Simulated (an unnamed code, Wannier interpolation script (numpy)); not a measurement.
## Strain and the Hall conductivities of LuHg

Aim: follow the Hall conductivities of LuHg as the cell is strained.

Calculated with the unnamed code; PBE, plane waves, spinors with spin–orbit coupling; Wannier interpolation.

**1. Set-up**

It takes space group Pm-3m (No. 221, cubic). The conventional cell has a = 3.607 Å, b = 3.607 Å, c = 3.607 Å, α = 90.00°, β = 90.00°, γ = 90.00°. Nearest to Lu lie 8 Hg at 3.12 Å. Hg has 8 Lu at 3.12 Å nearest. Farther neighbours are not listed.

As a file:

```cif
data_structure
_symmetry_space_group_name_H-M 'P 1'
_symmetry_Int_Tables_number 1
_cell_length_a 3.6070
_cell_length_b 3.6070
_cell_length_c 3.6070
_cell_angle_alpha 90.000
_cell_angle_beta 90.000
_cell_angle_gamma 90.000
_cell_volume 46.93
loop_
_atom_site_label
_atom_site_type_symbol
_atom_site_fract_x
_atom_site_fract_y
_atom_site_fract_z
_atom_site_occupancy
Lu1 Lu 0.50000 0.50000 0.50000 1
Hg2 Hg 0.00000 0.00000 0.00000 1
```

The cell is taken from the Crystallography Open Database. 

**2. The state with spin–orbit coupling, the unnamed code**

Without spin–orbit coupling the spin Hall conductivity of a non-magnetic crystal vanishes, so the run uses two-component states. It also sets the energy scale for the windows of the Wannier step. A path through the zone is solved too, as a test for the model.

The input, input.yaml:

```yaml
crystal:
  lattice:
    - [3.607, 0.0, 0.0]
    - [0.0, 3.607, 0.0]
    - [0.0, 0.0, 3.607]
  atoms:
    - { symbol: Lu, position: [0.5, 0.5, 0.5] }
    - { symbol: Hg, position: [0.0, 0.0, 0.0] }
kpoints:
  mp_grid: { grid: [6, 6, 6] }
  band_path:
    path:
      - [0.0, 0.0, 0.0]
      - [0.0, 0.5, 0.0]
      - [0.5, 0.5, 0.0]
      - [0.0, 0.0, 0.0]
      - [0.5, 0.5, 0.5]
      - [0.0, 0.5, 0.0]
    npoints: 15
scf:
  occupations: { method: fermi_dirac, width: 0.05 }
  n_extra_bands: 23
  max_iter: 120
hamiltonian:
  xc: pbe
magnetization:
  noncollinear: true
  spin_orbit: true
output:
  write_bands: true
  eigenvalues: true
checkpoint:
  write: ck
```

Launch:

```
dft run input.yaml --threads 4 --pin off --max-ram 9216MiB --backend cpu --events-out ev --progress --plain --runs-dir out
```

Numbers of over 12 decimals in the logs are rounded to 6 here.

Log:

```text
scf.n_extra_bands = 23 over 45 filled bands (N_el = 45.0): the run solves 68 bands
Engine: dft, x86_64-unknown-linux-gnu
Pseudopotentials: kind: paw_fr
Pseudopotential: Lu, paw_fr, valence charge 25, recommended cutoff 420 eV (normal), Lu.paw#standard-fr
Pseudopotential: Hg, paw_fr, valence charge 20, recommended cutoff 420 eV (normal), Hg.paw#standard-fr
Functional definition: PBE
[...]
k-point 0: bands = [... 41 lower, 12.0049, 17.3423, 17.3423, 17.3423, 17.3423, 19.9986, 19.9986, 21.1790, ... 19 higher]
  k-point 1: bands = [... 41 lower, 12.0117, 16.8082, 16.8082, 17.2560, 17.2560, 19.0935, 19.0935, 19.8849, ... 19 higher]
  k-point 2: bands = [... 41 lower, 12.0285, 14.5662, 14.5662, 17.0752, 17.0752, 18.2078, 18.2078, 18.7187, ... 19 higher]
  k-point 19: bands = [... 41 lower, 14.3111, 14.9863, 14.9863, 14.9863, 14.9863, 15.3133, 15.3133, 21.5069, ... 19 higher]
[key lines of the parts left out:]
SCF converged after 10 iterations
Magnetization: |M| = 0.0000 μB,  M = (+0.0000, +0.0000, +0.0000) μB
Free energy (F): -28604.653476 eV
Fermi energy:    16.922453 eV
```

It took 8.7 s on 4 threads of Intel Xeon Platinum 8488C (Sapphire Rapids), shared host; peak memory 0.7 GiB; 32 s of CPU time.

Read from the output:

* Fermi energy: 16.92 eV

The run, held to time reversal, converged; its Fermi energy lies at 16.92 eV on this program's zero.

**3. Wannier functions**

Hall sums need up to millions of k-points, far too many to solve directly. Wannier functions carry the Hamiltonian from a coarse mesh to any point. States in the frozen window are kept exactly on the mesh, and the wide outer window gives the s and p orbitals states to project on.

Trial orbitals: Lu 6s, Lu 6p, Lu 5d, Lu 4f, Hg 6s, Hg 6p and Hg 5d (50 spinor functions). The windows are counted from the Fermi energy of the run before: outer to 30.4 eV above it, frozen to 3.0 eV.

input.yaml, the sections that differ from step 2:

```yaml
kpoints:
  mp_grid: { grid: [6, 6, 6] }
checkpoint:
  read: ck
output:
  wannier:
    kmesh: [4, 4, 4]
    projections:
      - { species: Lu, l: s, shell: 6 }
      - { species: Lu, l: p, shell: 6 }
      - { species: Lu, l: d, shell: 5 }
      - { species: Lu, l: f, shell: 4 }
      - { species: Hg, l: s, shell: 6 }
      - { species: Hg, l: p, shell: 6 }
      - { species: Hg, l: d, shell: 5 }
    seedname: w
    disentanglement: { window: [7.92, 47.28], frozen_window: [7.92, 19.92] }
# crystal, scf, hamiltonian, magnetization: as in step 2
```

Log:

```text
Lu: projections on atomic orbitals take those of the free atom [Kr 4d10] 4f14 5s2 5p6 5d1 6s2, of charge +0.00 (hamiltonian.pseudopotentials.projection_atoms); the dataset's partial waves leave at most 6.8e-7 of an orbital's norm unspanned inside its sphere
[...]
k-point 0: bands = [... 41 lower, 12.0049, 17.3423, 17.3423, 17.3423, 17.3423, 19.9986, 19.9986, 21.1791, ... 19 higher]
  k-point 1: bands = [... 41 lower, 12.0118, 16.8082, 16.8082, 17.2561, 17.2561, 19.0935, 19.0935, 19.8849, ... 19 higher]
  k-point 2: bands = [... 41 lower, 12.0285, 14.5662, 14.5662, 17.0753, 17.0753, 18.2078, 18.2078, 18.7187, ... 19 higher]
  k-point 19: bands = [... 41 lower, 14.3111, 14.9863, 14.9863, 14.9863, 14.9863, 15.3133, 15.3133, 21.5069, ... 19 higher]
[key lines of the parts left out:]
SCF converged after 2 iterations
Magnetization: |M| = 0.0000 μB,  M = (+0.0000, +0.0000, +0.0000) μB
Free energy (F): -28604.653476 eV
Fermi energy:    16.922460 eV
```

It took 10 s on 4 threads; peak memory 0.77 GiB; 30 s of CPU time.

The run warns that some states missed the solver's threshold; the test on the path below shows whether that reached the model.

The run wrote the overlaps, projections and energies for the next step.

**4. Sums over the zone**

The spin Berry curvature peaks sharply where spin–orbit coupling splits states near the Fermi energy, so the sum is repeated on finer meshes, and a temperature smooths the occupation step.

A script picks the subspace from the projections, lowers the spread by a short descent, and takes spin and orbital operators from the orthonormalised projections. Pairs of states closer than 0.02 eV are damped in the spin and orbital sums (the key broadening serves the optics alone). Meshes are rounded to multiples of the Wannier mesh, and the results are averaged over the point group, which imposes its zeros and equalities. The tops of the windows are set anew from the energies on the Wannier mesh. The key l_leaves_out drops the listed p shells from the orbital operator. 

The input, berry.in:

```
seed = w
model = projections
fermi_energy = 16.92245
temperature = 100
threads = 4
electrons = 29
meshes = 20 20 20  48 48 48  68 68 68
reduce_mesh = true
outer_window = 7.92 46.49
frozen_window = 7.92 19.92
subspace_iterations = 15
spread_steps = 150
start = atomic
l_leaves_out = 2 6  # p shells of the metals
broadening = 0.05
bands_file = bands.tsv
path = 0 0 0  0 0.5 0  0.5 0.5 0  0 0 0  0.5 0.5 0.5  0 0.5 0
check_window = 1.5
```

Launch:

```
python berry.py berry.in
```

Log:

```text
Wannier interpolation of Berry-phase quantities

 bands 102, functions 50, k-points 64 (4 4 4), neighbours 6
 states in the outer window: 76 to 84; frozen: 30 to 36
 subspace: Omega_I = 37.6328 A^2 after 15 iterations; least singular value of the projections 8.79e-02; spread descent 150 steps; share on the trial orbitals 0.9930
 total spread 46.8970 A^2
   n      centre (A)                     spread (A^2)
   1    1.8273    2.7742    1.7891     1.4515
   2    2.7725    1.7993    1.8216     1.4514
   3    1.8501    1.8634    2.7783     1.4662
   4    1.8691    1.7387    0.8354     1.4535
   5    0.8326    1.8487    1.7777     1.4421
   6    0.8303    1.8000    1.8568     1.4415
[...]
sums are averaged over 96 operations of the point group (48 with time reversal)
 Fermi level of the model for 29 electrons at 100 K: 16.8282 eV (-94 meV from the typed one)

 bands on the path within 1.5 eV of the Fermi level: miss against the run's own, r.m.s. 20.8 meV, largest 80 meV (652 levels)
 model ready after 34 s

 anomalous Hall conductivity at the Fermi level (S/cm)
   mesh            T = 0: yz          zx          xy    |  T: yz          zx          xy       seconds   points summed
   20   20   20          0.0         0.0         0.0  |         0.0         0.0         0.0      13.0      8000
   48   48   48          0.0         0.0         0.0  |         0.0         0.0         0.0       8.5      5376
   68   68   68          0.0         0.0         0.0  |         0.0         0.0         0.0      16.7     10560
 mesh 20 20 20: spin Hall z:xy x:yz y:zx     258.1     258.1     258.1; orbital    1047.5    1047.5    1047.5; Nernst   0.000   0.000   0.000
 mesh 48 48 48: spin Hall z:xy x:yz y:zx     264.9     264.9     264.9; orbital    1051.9    1051.9    1051.9; Nernst   0.000   0.000   0.000
 mesh 68 68 68: spin Hall z:xy x:yz y:zx     273.7     273.7     273.7; orbital    1054.3    1054.3    1054.3; Nernst   0.000   0.000   0.000
 largest part removed by the averaging on the shifted mesh 20 20 20 (noise of model and mesh): ahc 6, shc 37, ohc 15

 at the Fermi level, T = 100 K: states below 28.996, density of states 1.228 /eV a cell
[...]
plasma energies xx yy zz (eV):    4.889    4.889    4.889
[...]
spin Hall conductivity ((hbar/e) S/cm); rows current, columns field
   x         0.0        0.0        0.0
             0.0        0.0      273.7
             0.0     -273.7        0.0
   y         0.0        0.0     -273.7
             0.0        0.0        0.0
           273.7        0.0        0.0
   z         0.0      273.7        0.0
          -273.7        0.0        0.0
             0.0        0.0        0.0
 orbital (atom-centred) Hall conductivity ((hbar/e) S/cm); rows current, columns field
   x         0.0        0.0        0.0
             0.0        0.0     1054.3
             0.0    -1054.3        0.0
   y         0.0        0.0    -1054.3
             0.0        0.0        0.0
          1054.3        0.0        0.0
   z         0.0     1054.3        0.0
         -1054.3        0.0        0.0
             0.0        0.0        0.0
[...]
done after 72 s
```

The job ended after 72 s (4 threads; peak memory 0.47 GiB).

Counting electrons on the dense mesh moves the Fermi energy by -94 meV from the typed one; the mesh and smearing of the self-consistent run and the miss of the model all enter. All sums of the script use the moved value.

The model follows the run's bands within 1.5 eV of the Fermi energy to 21 meV r.m.s. and 80 meV at worst, inside the 50 and 400 meV that were set as limits.

On the meshes from coarse to fine the spin Hall component z:xy at 100 K reads 258, 265 and 274 (hbar/e) S/cm. The last step changes it by about 3 %, in the same direction as the step before and not much less, so it is still drifting.

T = 100 K, mesh [68, 68, 68]. Table of spin Hall conductivity, z:xy = x:yz = y:zx by shift of the Fermi energy, zero at the neutral filling:

```csv
shift of the Fermi energy (eV),"spin Hall conductivity, z:xy = x:yz = y:zx ((hbar/e) S/cm)"
-1.50,48.4
-1.35,33.9
-1.20,28.6
-1.05,54.4
-0.95,152
-0.80,292
-0.65,307
-0.50,313
-0.35,312
-0.20,309
-0.05,282
0.00,274
0.05,230
0.20,50.8
0.35,-123
0.50,-95.8
0.65,-431
0.80,-52.3
0.95,-93
1.05,-205
1.20,-345
1.35,-569
1.50,-878
```

**5. The state with spin–orbit coupling, the unnamed code**

The cell is changed (volume strain -0.060, counted from the unstrained cell), and the chain is run anew.

The cell differs from the one that the last finished run ended in (a 3.607 → 3.533 Å, b 3.607 → 3.533 Å, c 3.607 → 3.533 Å).

input.yaml, the sections that differ from step 3:

```yaml
crystal:
  lattice:
    - [3.53336709, 0.0, 0.0]
    - [0.0, 3.53336709, 0.0]
    - [0.0, 0.0, 3.53336709]
  atoms:
    - { symbol: Lu, position: [0.5, 0.5, 0.5] }
    - { symbol: Hg, position: [0.0, 0.0, 0.0] }
kpoints:
  mp_grid: { grid: [6, 6, 6] }
  band_path:
    path:
      - [0.0, 0.0, 0.0]
      - [0.0, 0.5, 0.0]
      - [0.5, 0.5, 0.0]
      - [0.0, 0.0, 0.0]
      - [0.5, 0.5, 0.5]
      - [0.0, 0.5, 0.0]
    npoints: 15
output:
  write_bands: true
  eigenvalues: true
checkpoint:
  write: ck
# scf, hamiltonian, magnetization: as in step 3
```

Launch:

```
dft run input.yaml --threads 4 --pin off --max-ram 9216MiB --backend cpu --events-out ev --progress --plain --runs-dir out
```

Log:

```text
[...]
Crystal: 2 atoms, lattice volume = 44.113 Å³
Basis set: ecut = 420 eV, 847 PW (Γ)
Bands: 68, of which v1, the nominal top of the filled ones, is band 45 counted from 1 (44 counted from 0)
Symmetry: 48 space group operations + 48 with time reversal
[...]
k-points: 20 of 216
Projection manifold: j_resolved (fully-relativistic pseudo-atomic orbitals)
[...]
k-point 0: bands = [... 41 lower, 13.4039, 18.5982, 18.5982, 18.5982, 18.5982, 21.4109, 21.4109, 22.7031, ... 19 higher]
  k-point 1: bands = [... 41 lower, 13.4121, 18.0848, 18.0848, 18.4849, 18.4849, 20.4445, 20.4445, 21.2779, ... 19 higher]
  k-point 2: bands = [... 41 lower, 13.4318, 15.8008, 15.8008, 18.2487, 18.2487, 19.4733, 19.4733, 20.0102, ... 19 higher]
  k-point 19: bands = [... 41 lower, 15.3115, 16.0412, 16.0412, 16.0412, 16.0412, 16.7161, 16.7161, 23.1492, ... 19 higher]
[key lines of the parts left out:]
SCF converged after 10 iterations
Magnetization: |M| = 0.0000 μB,  M = (+0.0000, +0.0000, +0.0000) μB
Free energy (F): -28604.572178 eV
Fermi energy:    18.158070 eV
```

It took 7.6 s on 4 threads; peak memory 0.69 GiB.

Read from the output:

```yaml
fermi_energy: 18.16 eV
```

The run, held to time reversal, converged; its Fermi energy lies at 18.16 eV on this program's zero.

**6. Overlaps and projections**

The Wannier step is made anew for this run.

Trial orbitals: Lu 6s, Lu 6p, Lu 5d, Lu 4f, Hg 6s, Hg 6p and Hg 5d (50 spinor functions). The windows are counted from the Fermi energy of the run before: outer to 31.6 eV above it, frozen to 3.0 eV.

input.yaml, the sections that differ from step 5:

```yaml
kpoints:
  mp_grid: { grid: [6, 6, 6] }
checkpoint:
  read: ck
output:
  wannier:
    kmesh: [4, 4, 4]
    projections:
      - { species: Lu, l: s, shell: 6 }
      - { species: Lu, l: p, shell: 6 }
      - { species: Lu, l: d, shell: 5 }
      - { species: Lu, l: f, shell: 4 }
      - { species: Hg, l: s, shell: 6 }
      - { species: Hg, l: p, shell: 6 }
      - { species: Hg, l: d, shell: 5 }
    seedname: w
    disentanglement:
      window: [8.8, 49.79]
      frozen_window: [8.8, 21.16]
      conv_tol: 1.0e-07
      mix: 1.0
    minimise: true
    conv_tol: 1.0e-05
    max_iter: 1500
    write_tb: true
# crystal, scf, hamiltonian, magnetization: as in step 5
```

Log:

```text
[...]
Crystal: 2 atoms, lattice volume = 44.113 Å³
Basis set: ecut = 420 eV, 847 PW (Γ)
Bands: 68, of which v1, the nominal top of the filled ones, is band 45 counted from 1 (44 counted from 0)
Symmetry: 48 space group operations + 48 with time reversal
[...]
k-points: 20 of 216
Projection manifold: j_resolved (fully-relativistic pseudo-atomic orbitals)
[...]
WARN: <dir> 5722 periodic images of 5238 elements of H(R) lie 4.88e-4 to 1.95e-3 Å beyond their element's nearest image, near the 9.77e-4 Å window within which an element is shared among its images; whether they share it moves the interpolated H(k) by 7.8e-2 eV (Frobenius norm, root mean square over the Brillouin zone); at the model's own mesh points H(k) does not change
[key lines of the parts left out:]
SCF converged after 2 iterations
Magnetization: |M| = 0.0000 μB,  M = (+0.0000, +0.0000, +0.0000) μB
Free energy (F): -28604.572178 eV
Fermi energy:    18.158067 eV
```

Elapsed: 15 s, on 4 threads; peak memory 0.76 GiB; 42 s of CPU time.

Read from the output:

```
gauge-invariant spread                         : 36.81 Å²
total spread                                   : 45.44 Å²
line searches of the spread                    : 96
subspace iterations                            : 54
mean miss of frozen states between mesh points : 0.003968 eV
```

The run warns that some states missed the solver's threshold; the test on the path below shows whether that reached the model.

**7. Berry-phase sums**

The script again builds its own model from the overlaps and sums it.

The input, berry.in:

```
seed = w
model = projections
fermi_energy = 18.15807
temperature = 100
threads = 4
electrons = 29
meshes = 20 20 20  40 40 40  60 60 60
reduce_mesh = true
outer_window = 8.8 48.93
frozen_window = 8.8 21.16
subspace_iterations = 15
spread_steps = 150
start = atomic
broadening = 0.1
bands_file = bands.tsv
path = 0 0 0  0 0.5 0  0.5 0.5 0  0 0 0  0.5 0.5 0.5  0 0.5 0
check_window = 1.5
```

Launch:

```
python berry.py berry.in
```

Log:

```text
Wannier interpolation of Berry-phase quantities

 bands 102, functions 50, k-points 64 (4 4 4), neighbours 6
 states in the outer window: 76 to 84; frozen: 30 to 36
 subspace: Omega_I = 37.0009 A^2 after 15 iterations; least singular value of the projections 7.87e-02; spread descent 150 steps; share on the trial orbitals 0.9926
 total spread 45.9667 A^2
   n      centre (A)                     spread (A^2)
   1    1.7710    0.8126    1.7769     1.4225
   2    1.7665    2.7214    1.7535     1.4197
   3    1.8065    1.7241    0.8050     1.4373
   4    1.7478    1.8167    2.7360     1.4441
   5    0.7965    1.7257    1.7616     1.4455
   6    2.7261    1.7986    1.7376     1.4283
[...]
sums are averaged over 96 operations of the point group (48 with time reversal)
 Fermi level of the model for 29 electrons at 100 K: 18.0779 eV (-80 meV from the typed one)

 bands on the path within 1.5 eV of the Fermi level: miss against the run's own, r.m.s. 25.0 meV, largest 91 meV (643 levels)
 model ready after 31 s

 anomalous Hall conductivity at the Fermi level (S/cm)
   mesh            T = 0: yz          zx          xy    |  T: yz          zx          xy       seconds   points summed
   20   20   20          0.0         0.0         0.0  |         0.0         0.0         0.0      12.8      8000
   40   40   40          0.0         0.0         0.0  |         0.0         0.0         0.0       6.2      3584
   60   60   60          0.0         0.0         0.0  |         0.0         0.0         0.0      12.1      7680
 mesh 20 20 20: spin Hall z:xy x:yz y:zx     266.3     266.3     266.3; orbital    1136.6    1136.6    1136.6; Nernst   0.000   0.000   0.000
 mesh 40 40 40: spin Hall z:xy x:yz y:zx     270.3     270.3     270.3; orbital    1125.3    1125.3    1125.3; Nernst   0.000   0.000   0.000
 mesh 60 60 60: spin Hall z:xy x:yz y:zx     261.6     261.6     261.6; orbital    1125.1    1125.1    1125.1; Nernst   0.000   0.000   0.000
 largest part removed by the averaging on the shifted mesh 20 20 20 (noise of model and mesh): ahc 4, shc 23, ohc 10

 at the Fermi level, T = 100 K: states below 28.997, density of states 1.348 /eV a cell
[...]
plasma energies xx yy zz (eV):    5.245    5.245    5.245
[...]
spin Hall conductivity ((hbar/e) S/cm); rows current, columns field
   x         0.0        0.0        0.0
             0.0        0.0      261.6
             0.0     -261.6        0.0
   y         0.0        0.0     -261.6
             0.0        0.0        0.0
           261.6        0.0        0.0
   z         0.0      261.6        0.0
          -261.6        0.0        0.0
             0.0        0.0        0.0
 orbital (atom-centred) Hall conductivity ((hbar/e) S/cm); rows current, columns field
   x         0.0        0.0        0.0
             0.0        0.0     1125.1
             0.0    -1125.1        0.0
   y         0.0        0.0    -1125.1
             0.0        0.0        0.0
          1125.1        0.0        0.0
   z         0.0     1125.1        0.0
         -1125.1        0.0        0.0
             0.0        0.0        0.0
[...]
done after 62 s
```

The job ended after 63 s (4 threads; peak memory 0.47 GiB).

Counting electrons on the dense mesh moves the Fermi energy by -80 meV from the typed one; the mesh and smearing of the self-consistent run and the miss of the model all enter. All sums of the script use the moved value.

The model follows the run's bands within 1.5 eV of the Fermi energy to 25 meV r.m.s. and 91 meV at worst, inside the 50 and 400 meV that were set as limits.

On the meshes from coarse to fine the spin Hall component z:xy at 100 K reads 266, 270 and 262 (hbar/e) S/cm. The last step changes it by about 3 %.

[end of part 1 of 2]

[Logs and program files are shortened in this print: banners, set-up blocks, solver, clock and traceback lines can be left out without a mark of their own.]

[Logs are printed without paths, hosts, clocks, repeated set-up lines and the standing remarks that a program may print on its own settings, such as how far it seeks lower states.]

[Hosts, paths, dates, database ids (printed as entryN), source tags and the programs' standing remarks are cut or masked in the printed files.]

[Where a cell is said to come from a database of computed structures, the database is the Materials Project.]

[Lattice constants of own cells that a recipe calls measured were typed without a cited source.]
